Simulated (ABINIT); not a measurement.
Two runs on SiC (F-43m).

```xyz
2
Lattice="0.0000 2.1790 2.1790 2.1790 0.0000 2.1790 2.1790 2.1790 0.0000" Properties=species:S:1:pos:R:3 pbc="T T T"
Si    0.0000    0.0000    0.0000
C     1.0895    1.0895    1.0895
```

The cell and positions come from the Crystallography Open Database and are kept as given unless a step says otherwise.

The first (ABINIT, G0W0 on LDA, norm-conserving files, 6×6×6 mesh, 69 bands, screening to 149.7 eV, Godby-Needs plasmon pole) moved the gap on the mesh from 1.33 eV to 2.13 eV.

**Question.** What gap does the second give (ABINIT, G0W0 on LDA, norm-conserving files, 6×6×6 mesh, 365 bands, screening to 466.9 eV, Godby-Needs plasmon pole)?

2.32 eV, that is +0.18 eV from the first. More bands and a higher cutoff deepen the correlation part, unequally for the two edges.

In the G0W0 run levels were corrected at 3 k points alone, so a gap called «on the mesh» is the least over those, and an edge elsewhere would be missed.

Wall times in the study that this comes from, which may hold more runs than are used here (ABINIT, LDA, SiC, 2 atoms, cutoff 37 Ha), all on 4 MPI ranks of Arm Neoverse V1, shared host:

| run | k-mesh | bands | screening cutoff | frequencies | wall time |
| --- | --- | --- | --- | --- | --- |
| SCF | 8×8×8 | – | – | – | 4 s |
| states at fixed density | 6×6×6 | 537 | – | – | 16 s |
| screening | 6×6×6 | 69 | 5.5 Ha | plasmon pole | 23 s |
| G0W0 self-energy | 6×6×6 | 69 | 5.5 Ha | plasmon pole | 5 s |
| screening | 6×6×6 | 365 | 17.2 Ha | plasmon pole | 6.4 min |
| G0W0 self-energy | 6×6×6 | 365 | 17.2 Ha | plasmon pole | 5.8 min |

Each time is that of one step. Some steps read the files of earlier runs, which need not all be listed here.

[Paths, hosts, dates, memory and timing lines, banners, echoed tables and standing remarks are left out of the program output.]

[Logs are printed without paths, hosts, clocks, repeated set-up lines and the standing remarks that a program may print on its own settings, such as how far it seeks lower states.]

[Runs of the session that timed out or met a known fault of the program may be left out.]

[Hosts, paths, dates, database ids (printed as entryN), source tags and the programs' standing remarks are cut or masked in the printed files.]

[G0W0 gaps are taken among the corrected bands and points alone; a level outside them can change the order at an edge.]

[Where the unnamed code stands beside ABINIT at settings called matched, ABINIT's density can come from a denser mesh and the files from another edition; pairs whose starting gaps differed by over 0.03 eV were left out, so agreement reads better than it is.]
